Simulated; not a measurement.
## Cd vacancy plus Te vacancy in CdTe: levels by LDA and G0W0

Aim: see whether Cd vacancy plus Te vacancy in CdTe puts levels into the gap, and how many-body corrections move them.

Method: LDA, HSE06 and G0W0 in a supercell, plane waves, PAW.

The database entry behind the starting cell differs from later determinations by our own check (an axis about 1.1 % short against later determinations), so it need not match the best structure at ambient conditions.

## Step 1: Starting point

The cell holds 30 atoms: 15 Cd and 15 Te. Its edges and angles: a = 11.102 Å, b = 11.102 Å, c = 11.102 Å, α = 109.5°, β = 109.5°, γ = 109.5°. It derives from CdTe. Nearest the centre at fractional (0.000, 0.125, 0.000): Te18 at 3.19 Å, Te20 at 3.19 Å, Te27 at 3.19 Å, Cd4 at 4.12 Å, Cd15 at 4.12 Å, Cd1 at 4.12 Å, Cd14 at 4.67 Å, Cd7 at 4.67 Å.

The structure was relaxed with LDA (ions only). The runs that relaxed it are not among those shown. Spin-orbit coupling is left out unless a step names it. The default PAW set here is soft_2. Its files were made with PBE.

## Step 2: The perfect supercell: LDA

This step: DFT, LDA, plane waves, PAW.

input.yaml

```yaml
crystal:
  lattice:
    - [-6.41, 6.41, -6.41]
    - [6.41, 6.41, 6.41]
    - [6.41, -6.41, -6.41]
  atoms:
    - { symbol: Cd, position: [0.0, 0.0, 0.0] }
    - { symbol: Cd, position: [0.25, 0.5, 0.25] }
    - { symbol: Cd, position: [0.5, 0.0, 0.5] }
    - { symbol: Cd, position: [0.75, 0.5, 0.75] }
    - { symbol: Cd, position: [0.75, 0.25, 0.0] }
    - { symbol: Cd, position: [0.0, 0.75, 0.25] }
    - { symbol: Cd, position: [0.25, 0.25, 0.5] }
    - { symbol: Cd, position: [0.5, 0.75, 0.75] }
    - { symbol: Cd, position: [0.5, 0.5, 0.0] }
    - { symbol: Cd, position: [0.75, 0.0, 0.25] }
    - { symbol: Cd, position: [0.0, 0.5, 0.5] }
    - { symbol: Cd, position: [0.25, 0.0, 0.75] }
    - { symbol: Cd, position: [0.25, 0.75, 0.0] }
    - { symbol: Cd, position: [0.5, 0.25, 0.25] }
    - { symbol: Cd, position: [0.75, 0.75, 0.5] }
    - { symbol: Cd, position: [0.0, 0.25, 0.75] }
    - { symbol: Te, position: [0.0, 0.25, 0.0] }
    - { symbol: Te, position: [0.25, 0.75, 0.25] }
    - { symbol: Te, position: [0.5, 0.25, 0.5] }
    - { symbol: Te, position: [0.75, 0.75, 0.75] }
    - { symbol: Te, position: [0.75, 0.5, 0.0] }
    - { symbol: Te, position: [0.0, 0.0, 0.25] }
    - { symbol: Te, position: [0.25, 0.5, 0.5] }
    - { symbol: Te, position: [0.5, 0.0, 0.75] }
    - { symbol: Te, position: [0.5, 0.75, 0.0] }
    - { symbol: Te, position: [0.75, 0.25, 0.25] }
    - { symbol: Te, position: [0.0, 0.75, 0.5] }
    - { symbol: Te, position: [0.25, 0.25, 0.75] }
    - { symbol: Te, position: [0.25, 0.0, 0.0] }
    - { symbol: Te, position: [0.5, 0.5, 0.25] }
    - { symbol: Te, position: [0.75, 0.0, 0.5] }
    - { symbol: Te, position: [0.0, 0.5, 0.75] }
kpoints:
  mp_grid: { grid: [2, 2, 2] }
hamiltonian:
  xc: lda
scf:
  occupations: { method: fixed }
  n_extra_bands: 11
output:
  eigenvalues: true
```

The run is started by

```
dft run input.yaml --threads 3 --pin off --max-ram 92160MiB --backend cuda --events-out ev --progress --plain --runs-dir out --devices 1 --max-vram 13GiB  # rebuilt from the run's record
```

Numbers of over 12 decimals in the logs are rounded to 6 here.

What it wrote:

```text
scf.n_extra_bands = 11 over 288 filled bands (N_el = 576.0): the run solves 299 bands
GPUs: using 1 of 1 available (devices: 1).
Engine: dft, x86_64-unknown-linux-gnu
Pseudopotentials: kind: paw
Pseudopotential: Cd, paw, valence charge 20, recommended cutoff 420 eV (normal), Cd.paw
Pseudopotential: Te, paw, valence charge 16, recommended cutoff 420 eV (normal), Te.paw
Functional definition: SPW92
  exchange = slater_x
  correlation = pw_c
[...]
E_core_change = 23.123680  (= ΣΔE_core)
  E_smearing   = -0.000000  (= −TS)
  E_closure    = -0.000000  (closes the sum)
  Σ components = -239132.916911   (vs F -239132.916911, Δ=0.00e0)
--- Band table (eV) ---
  k-point 0: bands = [... 284 lower, 6.7507, 7.6185, 7.6185, 7.6185, 8.2285, 10.0037, 10.0037, 10.0037, ... 7 higher]
  k-point 1: bands = [... 284 lower, 6.7732, 6.7732, 7.4159, 7.4159, 9.8282, 9.8282, 10.1066, 10.1066, ... 7 higher]
  k-point 2: bands = [... 284 lower, 6.7851, 6.7851, 6.7851, 6.7851, 9.2934, 9.2934, 9.2934, 9.2934, ... 7 higher]
[key lines of the parts left out:]
SCF converged after 8 iterations
Free energy (F): -239132.916911 eV
Fermi energy:    7.618461 eV
```

Elapsed: 12 s, on 1 × NVIDIA H100 80GB HBM3 (shared by 6 runs) with 3 threads of AMD EPYC 7R13 (Zen 3), shared host; peak memory 1.1 GiB.

This step gave:

| Property | Result |
| --- | --- |
| gap | 0.6101 eV |
| valence top at | k = Γ |
| conduction bottom at | k = Γ |
| least direct gap | 0.6101 eV |

In a supercell the zone is folded, so edges from different points of the primitive zone can meet at one k.

## Step 3: The perfect supercell: G0W0

G0W0 replaces the xc potential by the self-energy, built once from these orbitals. Only a window of levels is corrected, while the sums run over the empty bands that the input names.

This step: G0W0 on LDA, plane waves, PAW.

input.yaml, as its differences from that of step 2:

```diff
@@ -44,4 +44,6 @@
   occupations: { method: fixed }
-  n_extra_bands: 11
-output:
-  eigenvalues: true
+gw:
+  n_empty_bands: 1253
+  ecut_chi: 98.0
+  qp_bands: [v5, c5]
+  screening: { model: contour_deformation }
```

What it wrote:

```text
GPUs: using 1 of 1 available (devices: 1).
[...]
GPU FFT provider: cuFFT
GPU libraries: cuBLAS 13.8.2, cuFFT 12.4.0, cuSOLVER 12.3.4
Crystal: 32 atoms, lattice volume = 1053.499 Å³
Basis set: ecut = 420 eV, 20785 PW (Γ)
Bands: 346, of which v1, the nominal top of the filled ones, is band 288 counted from 1 (287 counted from 0)
Symmetry: 384 space group operations
[...]
k-points: 3 of 8
[...]
0   291     10.0037    -6.2079    -3.5222   -10.0665  0.7537    10.3501    10.3400  root
[...]
2   290      9.2934    -8.6814    -3.6758   -12.9375  0.7484     9.9272     9.8737  root
     2   291      9.2934    -8.6814    -3.6758   -12.9375  0.7484     9.9272     9.8737  root
     2   292      9.2934    -8.6814    -3.6758   -12.9375  0.7484     9.9272     9.8737  root
     2   293     10.4799    -8.5700    -3.8234   -12.9555  0.7393    11.0880    11.0420  root
[key lines of the parts left out:]
SCF converged after 7 iterations
Free energy (F): -239132.916911 eV
Fermi energy:    7.618461 eV
```

Run time: 82 s. Hardware: 1 × NVIDIA H100 80GB HBM3 (shared by 6 runs) with 3 threads; peak memory 6.1 GiB; 95 s of CPU time.

Numbers from this step:

```yaml
bands_summed: 1541
rpa_eps_infinity_on_this_mesh_eigenvalues: 24.81, 24.81, 24.81
plane_waves_in_the_screening_matrix: 2315
g0w0_gap_on_the_mesh: 1.290 eV
k_of_the_valence_top: 0, 0, 0
k_of_the_conduction_bottom: 0, 0, 0
starting_gap_on_the_mesh: 0.6101 eV
least_direct_g0w0_gap_on_the_computed_points: 1.290 eV
```

The gap on the mesh goes from 0.61 eV to 1.29 eV, a correction of +0.68 eV. Between the two edge states, bare exchange in place of the xc potential would open the gap by 5.81 eV, and correlation takes back 5.13 eV.

## Step 4: The perfect supercell: HSE06

HSE06 mixes in a quarter of exact exchange at short range. Exchange couples all pairs of k points, which makes a full band path dear, so levels are read on the mesh and at chosen points.

This step: DFT, HSE06, plane waves, PAW.

input.yaml, as its differences from that of step 3:

```diff
@@ -41,9 +41,7 @@
 hamiltonian:
-  xc: lda
+  xc: hse06
 scf:
   occupations: { method: fixed }
-gw:
-  n_empty_bands: 1253
-  ecut_chi: 98.0
-  qp_bands: [v5, c5]
-  screening: { model: contour_deformation }
+  n_extra_bands: 7
+output:
+  eigenvalues: true
```

What it wrote:

```text
[...]
GPUs: using 1 of 1 available (devices: 1).
[...]
davidson cushion auto → on  (no smearing: the cushion is to keep the highest requested band from converging to the state above it; pin scf.eigensolver.cushion to override)
[...]
GPU FFT provider: cuFFT
GPU libraries: cuBLAS 13.8.2, cuFFT 12.4.0, cuSOLVER 12.3.4
Crystal: 32 atoms, lattice volume = 1053.499 Å³
Basis set: ecut = 420 eV, 20785 PW (Γ)
[...]
Free energy (F): -243897.465280 eV
Frozen-core exchange: fock
[...]
Internal energy: -243897.465280 eV  (E = F + TS)
E sigma→0 (E₀):  -243897.465280 eV
Fermi energy:    7.450760 eV
[...]
--- Band table (eV) ---
  k-point 0: bands = [... 284 lower, 6.5348, 7.4508, 7.4508, 7.4508, 9.2002, 10.6579, 10.6579, 10.6579, ... 3 higher]
  k-point 1: bands = [... 284 lower, 6.5813, 6.5813, 7.2373, 7.2373, 10.7038, 10.7038, 10.9405, 10.9405, ... 3 higher]
  k-point 2: bands = [... 284 lower, 6.5690, 6.5690, 6.5690, 6.5690, 10.1370, 10.1370, 10.1370, 10.1370, ... 3 higher]
```

Run time: 55 s. Hardware: 1 × NVIDIA H100 80GB HBM3 (shared by 6 runs) with 3 threads; peak memory 3.1 GiB.

This step gave:

```yaml
gap: 1.749 eV
valence_top_at: k = Γ
conduction_bottom_at: k = Γ
least_direct_gap: 1.749 eV
```

The gap stands +1.14 eV against LDA.

## Step 5: Is the closed shell lowest? The triplet at this geometry

This step: DFT, LDA, plane waves, PAW.

input.yaml

```yaml
crystal:
  lattice:
    - [-6.41, 6.41, -6.41]
    - [6.41, 6.41, 6.41]
    - [6.41, -6.41, -6.41]
  atoms:
    - { symbol: Cd, position: [0.3130158889, 0.5583274299, 0.3130158889] }
    - { symbol: Cd, position: [0.4993363446, 0.0054113757, 0.4993363446] }
    - { symbol: Cd, position: [0.7454218949, 0.5103177312, 0.7454218949] }
    - { symbol: Cd, position: [0.6869841111, 0.245311541, 0.0] }
    - { symbol: Cd, position: [0.0, 0.7648958362, 0.2545781051] }
    - { symbol: Cd, position: [0.2362638796, 0.2254333109, 0.4856771751] }
    - { symbol: Cd, position: [0.5143228249, 0.7397561358, 0.7505867045] }
    - { symbol: Cd, position: [0.5006636554, 0.5060750311, 0.0] }
    - { symbol: Cd, position: [0.7637361204, -0.0108305687, 0.2494132955] }
    - { symbol: Cd, position: [0.0, 0.5060750311, 0.5006636554] }
    - { symbol: Cd, position: [0.2494132955, -0.0108305687, 0.7637361204] }
    - { symbol: Cd, position: [0.2545781051, 0.7648958362, 0.0] }
    - { symbol: Cd, position: [0.4856771751, 0.2254333109, 0.2362638796] }
    - { symbol: Cd, position: [0.7505867045, 0.7397561358, 0.5143228249] }
    - { symbol: Cd, position: [0.0, 0.245311541, 0.6869841111] }
    - { symbol: Te, position: [0.2476242043, 0.7517917724, 0.2476242043] }
    - { symbol: Te, position: [0.5004152252, 0.253423382, 0.5004152252] }
    - { symbol: Te, position: [0.7817962838, 0.7787733036, 0.7817962838] }
    - { symbol: Te, position: [0.7523757957, 0.5041675681, 0.0] }
    - { symbol: Te, position: [0.0, -0.0030229802, 0.2182037162] }
    - { symbol: Te, position: [0.2491012303, 0.492296371, 0.5066044111] }
    - { symbol: Te, position: [0.4933955889, -0.0143080402, 0.7424968192] }
    - { symbol: Te, position: [0.4995847748, 0.7530081568, 0.0] }
    - { symbol: Te, position: [0.7508987697, 0.2431951406, 0.2575031808] }
    - { symbol: Te, position: [0.0, 0.7530081568, 0.4995847748] }
    - { symbol: Te, position: [0.2575031808, 0.2431951406, 0.7508987697] }
    - { symbol: Te, position: [0.2182037162, -0.0030229802, 0.0] }
    - { symbol: Te, position: [0.5066044111, 0.492296371, 0.2491012303] }
    - { symbol: Te, position: [0.7424968192, -0.0143080402, 0.4933955889] }
    - { symbol: Te, position: [0.0, 0.5041675681, 0.7523757957] }
kpoints:
  mp_grid: { grid: [2, 2, 2] }
hamiltonian:
  xc: lda
scf:
  occupations: { method: fermi_dirac, width: 0.01 }
  n_extra_bands: 14
output:
  eigenvalues: true
magnetization:
  spin_polarized: true
  initial_magnetization: 2.0
  spin_locking: { lock_magnetization: hard }
```

What it wrote:

```text
Warning: the band count 285 (scf.n_extra_bands) hosts the net moment |M| = 2.0000 μB (N_el = 540) but caps the reachable moment at 2·n_bands − N_el = 30.0000 μB, below the 326 bands that the automatic rule leaves for it — a moment growing past the seed, or the majority channel's smearing tail, pins there with fewer empty majority states than that count leaves; raise or omit scf.n_extra_bands unless the cap is intended
[...]
k-point 0 ↑: bands = [... 266 lower, 6.2208, 6.6427, 6.7486, 6.7486, 7.4770, 8.4960, 9.2131, 9.2131, ... 11 higher]
  k-point 1 ↑: bands = [... 266 lower, 6.0093, 6.1590, 6.3890, 6.6062, 8.8120, 8.8653, 8.9767, 9.0648, ... 11 higher]
  k-point 2 ↑: bands = [... 266 lower, 5.9358, 6.1911, 6.3669, 6.7262, 8.7704, 8.8641, 9.0077, 9.1148, ... 11 higher]
  k-point 3 ↓: bands = [... 266 lower, 6.0997, 6.1077, 6.3049, 6.3049, 8.4152, 8.5007, 8.5007, 8.6801, ... 11 higher]
[key lines of the parts left out:]
SCF converged after 14 iterations
Magnetization: 2.0000 μB (271.0000 up, 269.0000 down)
Free energy (F): -224183.333786 eV
Fermi energy:    7.710007 (↑ 8.776132, ↓ 6.643881) eV
```

It took 13 s on 1 × NVIDIA H100 80GB HBM3 (shared by 6 runs) with 3 threads; peak memory 1.1 GiB; 13 s of CPU time.

(Continued in part 2 of 2.)

[Paths, hosts, dates, memory and timing lines, banners, echoed tables and standing remarks are left out of the program output.]

[Logs are printed without paths, hosts, clocks, repeated set-up lines and the standing remarks that a program may print on its own settings, such as how far it seeks lower states.]

[Runs of the session that timed out or met a known fault of the program may be left out.]

[Cells called generated may have been cut or substituted from an entry of the Crystallography Open Database or the Materials Project.]

[Hosts, paths, dates, database ids (printed as entryN), source tags and the programs' standing remarks are cut or masked in the printed files.]
